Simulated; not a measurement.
# WC (Qusongite, P-6m2): optical mode 1 A2'' against strain, fitted and tested on a withheld row

System: WC (Qusongite, P-6m2), 1 C and 1 W in the cell. From the study “WC (Qusongite, P-6m2) under biaxial strain in the (0001) plane, that of a and b”.

Method: DFT PBEsol, scalar-relativistic, plane waves, PAW; PAW set soft_1. Settings shared by all rows: cutoff 420 eV. These are harmonic frequencies at zero temperature: anharmonic shifts, linewidths and thermal expansion are left out. Spin-orbit coupling is left out, which can matter for the heavy elements here. The PAW files were made for PBE; the program adapts parts of them to the functional of the run, but their partial waves stay those of PBE, an approximation that was not tested in this session. Only the zone centre was solved, so an instability at another wavevector cannot show here.

Optical modes are counted from below at rest and tracked from member to member by their patterns, and modes that stay within 0.3 cm⁻¹ of each other stand once; labels, where given, are those at rest; the edges not held and the atoms are relaxed in each cell; all runs use 18×18×16 k points and Methfessel-Paxton smearing of 0.2 eV.

Results; the value marked ? is withheld:

```
strain (%)  optical mode 1 A2'' (cm⁻¹)
        -4                      627.49
        -3                      620.17
        -2                           ?
        -1                      602.46
         0                      592.24
         1                      579.93
         2                      565.92
         3                      551.87
         4                      538.00
```

**Question.** Fit the rows given and predict the optical mode 1 A2'' at strain = -2 %.

**Law.** A mode that keeps its pattern shifts smoothly with strain, linearly at first; a cubic holds the slope and its change. In symbols, ω = c0 + c1 x + c2 x² + c3 x³, x in %, with optical mode 1 A2'' in cm⁻¹.

**Fit.** Least squares on 8 rows gives c0 = 591.686, c1 = -11.6281, c2 = -0.57801 and c3 = 0.027275.

```csv
strain (%),computed,fit,computed − fit
-4,627.49,627.205,0.285
-3,620.17,620.632,-0.462
-1,602.46,602.709,-0.249
0,592.24,591.686,0.554
1,579.93,579.507,0.423
2,565.92,566.336,-0.416
3,551.87,552.336,-0.466
4,538.00,537.671,0.329
```

At zero strain the mode shifts by -11.6 cm⁻¹, or -1.97 %, for each percent of strain.

**Prediction.** At strain = -2 % the law predicts 612.412 cm⁻¹. The computed value is 611.62 cm⁻¹, 0.792 below the prediction (0.1 % of it). The row lies between fitted rows, so this is an interpolation. The miss is 1.9 times the rms residual of the fit, 0.409.

Measured cost of this study's runs, whether or not they are used above (PBEsol, WC, 2 atoms, cutoff 420 eV), all on 4 threads of Intel Xeon at 2.50GHz (Skylake/Cascade Lake), shared host:

| run | k-mesh | runs | wall time |
| --- | --- | --- | --- |
| cell relaxation | 18×18×14 | 1 | 38 s |
| cell relaxation | 18×18×16 | 9 | 27 to 43 s each |
| DFPT phonons | 18×18×16 | 9 | 67 to 76 s each |

[Logs are printed without paths, hosts, clocks, repeated set-up lines and the standing remarks that a program may print on its own settings, such as how far it seeks lower states.]

[Hosts, paths, dates, database ids (printed as entryN), source tags and the programs' standing remarks are cut or masked in the printed files.]
